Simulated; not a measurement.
# C (Fd-3m): Bi_C, q = −1, part 2 of 2

Wanted: the geometry of Bi_C at charge −1 in C (Fd-3m), and the states that it brings. We take a cell of 128 host atoms with 1 C taken out and 1 Bi put in.

Plane-wave PAW DFT, PBEsol; relaxation and single points of a defect supercell at fixed charge in a uniform background.

So far: Set-up; Relaxation, PBEsol.

## (3) Levels and charges at this geometry

Level of this step: plane-wave PAW DFT, PBEsol; single point of a charged defect supercell on the structure relaxed with PBEsol; PAW set soft_1.

The relaxed structure is kept and the sampling changed to a 2×2×2 shifted mesh. This run also reports how far each state near the gap is spread.

The sampling is now a 2×2×2 shifted mesh.

Contents of qm1.point/input.yaml:

```yaml
crystal:
  checkpoint: "../qm1.relax.run"
  host: checkpoint
total_charge: -1
basis:
  ecutwfc: 420
  xc_grid: 2
hamiltonian:
  xc: pbesol
  pseudopotentials: { kind: paw, paw: { folder: soft_1 }, xc_functional: pbe }
kpoints:
  mp_grid: { grid: [2, 2, 2], shift: [0.5, 0.5, 0.5] }
scf:
  occupations: { method: fermi_dirac, width: 0.01 }
  max_iter: 100
output:
  forces: true
  eigenvalues: true
  charged_corrections:
    epsilon: 5.87
    static_epsilon: 5.87
    defect_position: [0.5, 0.5, 0.5]
  eigenstates: { localisation: true }
  populations: true
  band_densities: [{ bands: [v1, v1] }, { bands: [c1, c1] }]
  write_density: true
  write_potential: true
  volumetric_format: npy
  elf: true
checkpoint:
  read: "../qm1.relax.run"
  write: "../qm1.point.run"
  compress: false
  write_wavefunctions: false
  write_every: 100000
```

The run is started by

```
$ dft run input.yaml --threads 4 --pin off --max-ram 7536MiB --backend cpu --events-out ev --progress --plain --runs-dir out
```

Numbers of over 12 decimals in the logs are rounded to 6 here.

Log:

```text
[...]
crystal.checkpoint: the structure is that of <dir>, a `relax` run, at its step 8: its result, under pbesol at a charge of -1 e; 128 atoms read, 0 with a starting moment; crystal.structure_sha256 for this input is
[...]
Crystal: 128 atoms, lattice volume = 718.100 Å³
Basis set: ecut = 420 eV, 14163 PW (Γ), exchange–correlation on 144×144×144 points (8 copies of the dense FFT grid, shifted against one another)
Bands: 390, of which v1, the nominal top of the filled ones, is band 262 counted from 1 (261 counted from 0)
Symmetry: 1 space group operations
[...]
k-points: 4 of 8 (time reversal used)
[...]
Stability of the state it starts from, as read at its close in the unpolarized treatment: not read negative (Ritz values of 1 − χ₀K, real part plus size of imaginary part, from 1.1 to 2.3, by its mixing steps under no symmetry)
[...]
iter 1 solved again at ethr=2.33e-5 eV; its pass at ethr=3.10e-3 eV (dr2=1.22e-1 eV) is discarded
[...]
SCF iter   6: F=-43532.959609 eV  HF=-43532.959609 eV  |F-HF|=8.14e-9  |Δ(HF+E_count)|=   5.69e-8  Δρ=1.69e-6  dr2=1.91e-8  ethr=1.91e-11  ⟨swp⟩=13.2  Hψ=10976  notcnv=0
SCF 1 converged in 6 iterations: F = -43532.959609 eV  dr2 = 1.91e-8
[...]
SCF converged after 6 iterations
Free energy (F): -43532.959609 eV
[...]
Internal energy: -43532.959591 eV  (E = F + TS)
E sigma→0 (E₀):  -43532.959600 eV
Entropy (-TS):   -0.000018 eV (-0.000 meV/atom)
Fermi energy:    18.126369 eV
[...]
--- Forces (eV/Å), atoms counted from 1 ---
  atom   1  C      0.04177685     0.04249270     0.04198094
  atom   2  C     -0.05284336    -0.05251076    -0.05258688
  [... 50 atoms left out ...]
  atom  53  C      0.12902812    -0.08192812    -0.08048169
  atom  54  C     -0.22396895     0.16243924     0.15784070
  [... 23 atoms left out ...]
  atom  78  C      0.15737298    -0.22076911     0.15136705
  [... 4 atoms left out ...]
  atom  83  C     -0.08179308    -0.07989722     0.12563451
  atom  84  C      0.14876344     0.14496993    -0.21204565
  atom  85  Bi     0.09067298     0.08882124     0.08522721
  atom  86  C     -0.19017274    -0.18912361    -0.19455532
  atom  87  C      0.04811538     0.04741868    -0.05264361
  [... 5 atoms left out ...]
  atom  93  C      0.04786750    -0.05436840     0.04935628
  [... 23 atoms left out ...]
  atom 117  C     -0.04905553     0.04734934     0.04764039
  [... 11 atoms left out ...]
  max |Σ_I F_I| component: 2.13e-5 eV/Å
--- Charged-cell corrections in eV (Makov–Payne, q = -1.000 e, ε = 5.870) ---
[...]
E_corr1          = +0.395605  (monopole, q²α_M/2εL)
[...]
--- Band table (eV) ---
[...]
[... further k-points left out ...]
--- Löwdin populations: 128 sites ---
  site symbol       q [e]
     0      C      3.9929
     1      C      3.9937
  [... 50 atoms left out ...]
    52      C      4.0088
    53      C      4.2546
  [... 23 atoms left out ...]
    77      C      4.2546
  [... 4 atoms left out ...]
    82      C      4.0086
    83      C      4.2547
    84     Bi     13.5903
    85      C      4.2485
    86      C      3.9979
  [... 5 atoms left out ...]
    92      C      3.9978
  [... 23 atoms left out ...]
   116      C      3.9978
  [... 11 atoms left out ...]
  spilling = 0.003711 (of n_electrons = 524.000000)
--- Band densities, each state counted as filled ---
  window                                       electrons  max residual (eV)  cut levels
  bands: [v1, v1]                               2.000000             2.4e-9           0
  bands: [c1, c1]                               2.000000             9.1e-5           1
```

Wall time 2.1 min (4 threads of Arm Neoverse V1, shared host); peak memory 4.9 GiB; 8.1 min of CPU time.

Under PBEsol at a 2×2×2 shifted mesh the largest force component on this structure is 0.22 eV/Å, so it isn't at rest in these settings.

From eigenstates.tsv, first k-point; energies on the run's zero. The participation number counts the atoms that a state is spread over, of 128; bands count from 0.

| spin | band | energy (eV) | occupation | participation | largest share on | share |
| --- | --- | --- | --- | --- | --- | --- |
| both | 256 | 13.423 | 2.00 | 91.3 | C84 | 0.05 |
| both | 257 | 13.424 | 2.00 | 91.6 | C54 | 0.05 |
| both | 258 | 13.912 | 2.00 | 16.5 | C86 | 0.20 |
| both | 259 | 14.404 | 2.00 | 19.1 | C84 | 0.16 |
| both | 260 | 14.408 | 2.00 | 19.1 | C54 | 0.15 |
| both | 261 | 17.715 | 2.00 | 23.0 | Bi85 | 0.12 |
| both | 262 | 18.366 | 0.00 | 106.9 | C46 | 0.02 |
| both | 263 | 18.366 | 0.00 | 106.9 | C83 | 0.02 |
| both | 264 | 18.473 | 0.00 | 122.2 | Bi85 | 0.02 |
| both | 265 | 18.499 | 0.00 | 115.6 | C88 | 0.02 |
| both | 266 | 18.499 | 0.00 | 115.6 | C118 | 0.01 |

Under PBEsol at the first k-point of a 2×2×2 shifted mesh, the highest filled state is spread over 23 of 128 atoms, and the lowest empty one, 0.65 eV above it, is spread over 107 of 128 atoms.

Valence electrons by atom (Löwdin), nearest atoms first, with the excess over far atoms of the same element, which can also hold differences between inequivalent host sites (the log counts sites from 0):

| atom | distance from the centre (Å) | electrons | excess |
| --- | --- | --- | --- |
| Bi85 | 0.07 | 13.590 | - |
| C86 | 1.91 | 4.248 | 0.254 |
| C54 | 2.00 | 4.255 | 0.260 |
| C84 | 2.00 | 4.255 | 0.260 |
| C78 | 2.01 | 4.255 | 0.260 |
| C93 | 2.58 | 3.998 | 0.003 |
| C87 | 2.58 | 3.998 | 0.003 |
| C117 | 2.59 | 3.998 | 0.003 |

Smooth density of the highest filled band in the ac plane at fractional y = 0.500, through the centre, with atoms of C and Bi within 0.45 Å of it.

Ten even steps from '_' (-0.009 Å⁻³) to '@' (0.058 Å⁻³), each cell a mean:
```
--::........................::::......................::
::::....................................................
..............................................::........
........::::................................::::::......
........::::::................................::::......
..........::::::........................................
............::::::......................................
..............::--::..::................................
..............::++--..--==::..::::......................
..............--**++..--##++::::==::....................
::..........::--====..--++++::..::--::................::
----......::--::::....==--____::::....................::
..::::....::--::....::##@@::__==##==::..................
............::::....::**@@%%====**++--..................
....................::--==++--::::::::..................
..................::::::::....::----::........::........
............................::==**##==--::..............
........................::::::------::::::::............
........................::----::..........::::::........
..........................::::::............::::........
..............................................::........
........................................................
..........................::::::....................::::
::........................::--::....................::--
```
Columns run along a (10.1 Å), rows up along c (10.1 Å). Atoms in or near the plane, at fractional coordinates: C at (0.00, 0.00), C at (0.00, 0.25), C at (0.00, 0.50), C at (0.00, 0.75), C at (0.25, 0.00), C at (0.25, 0.25), C at (0.24, 0.50), C at (0.24, 0.76), C at (0.50, 0.00), C at (0.50, 0.24), Bi at (0.50, 0.50), C at (0.50, 0.76), C at (0.75, 0.00), C at (0.76, 0.24) and more.

Smooth density of the lowest empty band in the ac plane at fractional y = 0.500, through the centre, with atoms of C and Bi within 0.45 Å of it.

Ten steps, logarithmic in the rise over the least value, from '0' (0.06 × 1e-2 Å⁻³) to '9' (1.04 × 1e-2 Å⁻³), each cell a mean:
```
9874479997457997645899986468
7874257876445787665677777545
5663046776423456776554367664
5565267788635536886654467777
8566578778746776775776344589
9624689875646887654898744589
9743678886655888744799865589
7655688876676577655467665567
5677788875688767755534577654
4788888776379976875565788765
5577789766067887687787677677
7532379886358768866888744689
8532479877547987986688863589
7435667656655777898655654457
4566666778875434577655653344
5687666789976654445665886566
7677568778975776776787688778
8777689877766887788889777789
8876689987668999888889876679
7655578866666777888777764356
4322456666665326887655541024
4332256778764216887521665566
7433478777643445776666456788
8754588886457876446898865689
```
Columns run along a (10.1 Å), rows up along c (10.1 Å). Atoms in or near the plane, at fractional coordinates: C at (0.00, 0.00), C at (0.00, 0.25), C at (0.00, 0.50), C at (0.00, 0.75), C at (0.25, 0.00), C at (0.25, 0.25), C at (0.24, 0.50), C at (0.24, 0.76), C at (0.50, 0.00), C at (0.50, 0.24), Bi at (0.50, 0.50), C at (0.50, 0.76), C at (0.75, 0.00), C at (0.76, 0.24) and more.

Electrostatic potential energy in the ac plane at fractional y = 0.500, through the centre, with atoms of C and Bi within 0.45 Å of it. With pseudopotentials it is smooth inside the atoms' cores, unlike the true potential.

Ten even steps from '_' (-45 eV) to '@' (14 eV), each cell a mean:
```
__::##@@@@%%==..::##@@@@%%==..::##@@@@%%==__::##@@@@%%==
****%%@@@@@@@@##**%%@@@@@@%%****%%@@@@@@%%****%%@@@@@@@@
%%####@@@@@@@@%%####@@@@@@@@%%####@@@@@@@@%%####@@@@@@@@
%%**==##%%%%%%%%**==**@@%%%%%%**==**%%%%%%%%**==**%%%%%%
++##****##==::++##****%%++::==******%%**--==##++**##++--
__==%%%%%%==____++%%%%@@**..__--##%%%%++____--%%%%%%++__
__::##@@@@%%--..==%%@@@@%%++..::##@@@@%%==..::##@@@@%%==
##**%%@@@@@@%%####@@@@@@@@@@##**%%@@@@@@@@##**%%@@@@@@@@
%%##%%@@@@@@@@%%%%@@@@%%%%@@@@%%##%%@@@@@@@@####@@@@@@@@
%%**==##%%%%%%####%%%%**==++##%%##**%%%%%%%%**==**%%%%%%
++******##==--++%%%%%%==....::++##%%%%**--==****++##++--
__==%%%%%%==____++%%%%++..____..++%%@@**..__::##%%%%++__
..::##@@@@%%--..--%%@@##--..____--##@@%%++....**@@@@%%==
****%%@@@@@@%%####%%@@@@##==::::--##@@@@@@##**%%@@@@@@@@
%%####@@@@@@@@%%####@@@@@@%%##****%%@@@@@@@@####@@@@@@@@
%%**==**@@@@%%%%**==**@@@@@@@@%%%%@@@@@@@@@@**==**%%@@%%
++##****%%++--++##****%%**++**%%####%%##++**##****##**--
__==%%%%%%++____--%%%%%%++..__==####%%**..__==%%%%%%++__
..::##@@@@%%==..::##@@@@%%--__..##@@@@%%==__..**@@@@%%==
****%%@@@@@@%%****%%@@@@@@%%++++##@@@@@@%%++==##@@@@@@@@
%%####@@@@@@@@%%####@@@@@@@@%%####@@@@@@@@@@####@@@@@@@@
%%**==**%%%%%%%%**==**@@@@%%%%**++##@@@@%%%%**++**%%%%%%
++##****%%++--++##****%%**--++##++**%%**==++##++++##**--
__==%%%%%%++____==%%%%%%++____--%%%%%%++____==%%%%%%++__
```
Columns run along a (10.1 Å; values clipped at the 3rd and 97th percentile), rows up along c (10.1 Å). Atoms in or near the plane, at fractional coordinates: C at (0.00, 0.00), C at (0.00, 0.25), C at (0.00, 0.50), C at (0.00, 0.75), C at (0.25, 0.00), C at (0.25, 0.25), C at (0.24, 0.50), C at (0.24, 0.76), C at (0.50, 0.00), C at (0.50, 0.24), Bi at (0.50, 0.50), C at (0.50, 0.76), C at (0.75, 0.00), C at (0.76, 0.24) and more.

From the caveats of place-levels on the PBEsol run of this state at a 2×2×2 shifted mesh, each cut to its opening words:

- charge −1: it parts from the run at its places by a charge that spreads by about 1.9 Å along one vector (1.4 Å or more is wide), by the spins about the atoms, where the [...]
- charge −1: a band-filling correction moves a carrier to the host's band edge, which changes its energy by -0.175 eV

## (4) Results

```yaml
charge: −1
total_moment: none, the run has no spin polarisation
energy_gained_in_the_first_finished_relaxation_of_this_state_as_set_up: 33.39 eV, from the randomly displaced start
largest_displacement_from_the_ideal_sites: 0.47 Å
neighbours_of_bi85: C 1.98, C 1.98, C 1.98, C 1.98, C 2.55, C 2.55, C 2.55 Å
move_of_bi85_off_its_site: 0.07 Å
highest_filled_state_at_the_first_k_point: spread over 23 of 128 atoms
lowest_empty_state_at_the_first_k_point: 0.65 eV above it, spread over 107 of 128 atoms
```

In words: At charge −1 the cell relaxes by 33.39 eV from its start (a figure that depends in part on that start) in its first finished relaxation; after the last one (PBEsol) atoms stand up to 0.47 Å from the ideal sites; at the first k-point the highest filled state is spread over 23 of 128 atoms and the lowest empty one lies 0.65 eV above it. place-levels (PBEsol) holds charge −1 at 0 μB (lowest) and 2 μB (0.15 eV over the lowest), and puts (0/−1) at 4.14 eV (with band filling) above the valence top, with a gap of 4.02 eV. The energy fell by 33.395 eV from the randomly displaced start; against the sites as typed, C54 ends farthest off, by 0.47 Å, once the mean shift is taken out. Against a neutral run at the same places, place-levels reads the difference in charge as wide (1.94 Å where it is widest against the cell, wide from 1.42 Å); the carrier so read can be that of either run. Under PBEsol at a 2×2×2 shifted mesh, the place-levels run that reads this state adds a band-filling term of -0.18 eV, which it does where it finds carriers beyond a band edge of the host. What this leaves open: PBEsol makes the gap too small and tends to spread out bound carriers; spin–orbit coupling, which can matter with heavy atoms, is left out; force components of up to 0.22 eV/Å remain in a run at the final settings.

[Logs are printed without paths, hosts, clocks, repeated set-up lines and the standing remarks that a program may print on its own settings, such as how far it seeks lower states.]

[Hosts, paths, dates, database ids (printed as entryN), source tags and the programs' standing remarks are cut or masked in the printed files.]

[A defect's name tells the site on which it was built; relaxed atoms can leave that site.]

[For some hosts the program warned that the k-mesh of the response run may be too coarse for force constants and the static dielectric constant; such warnings are not shown here.]
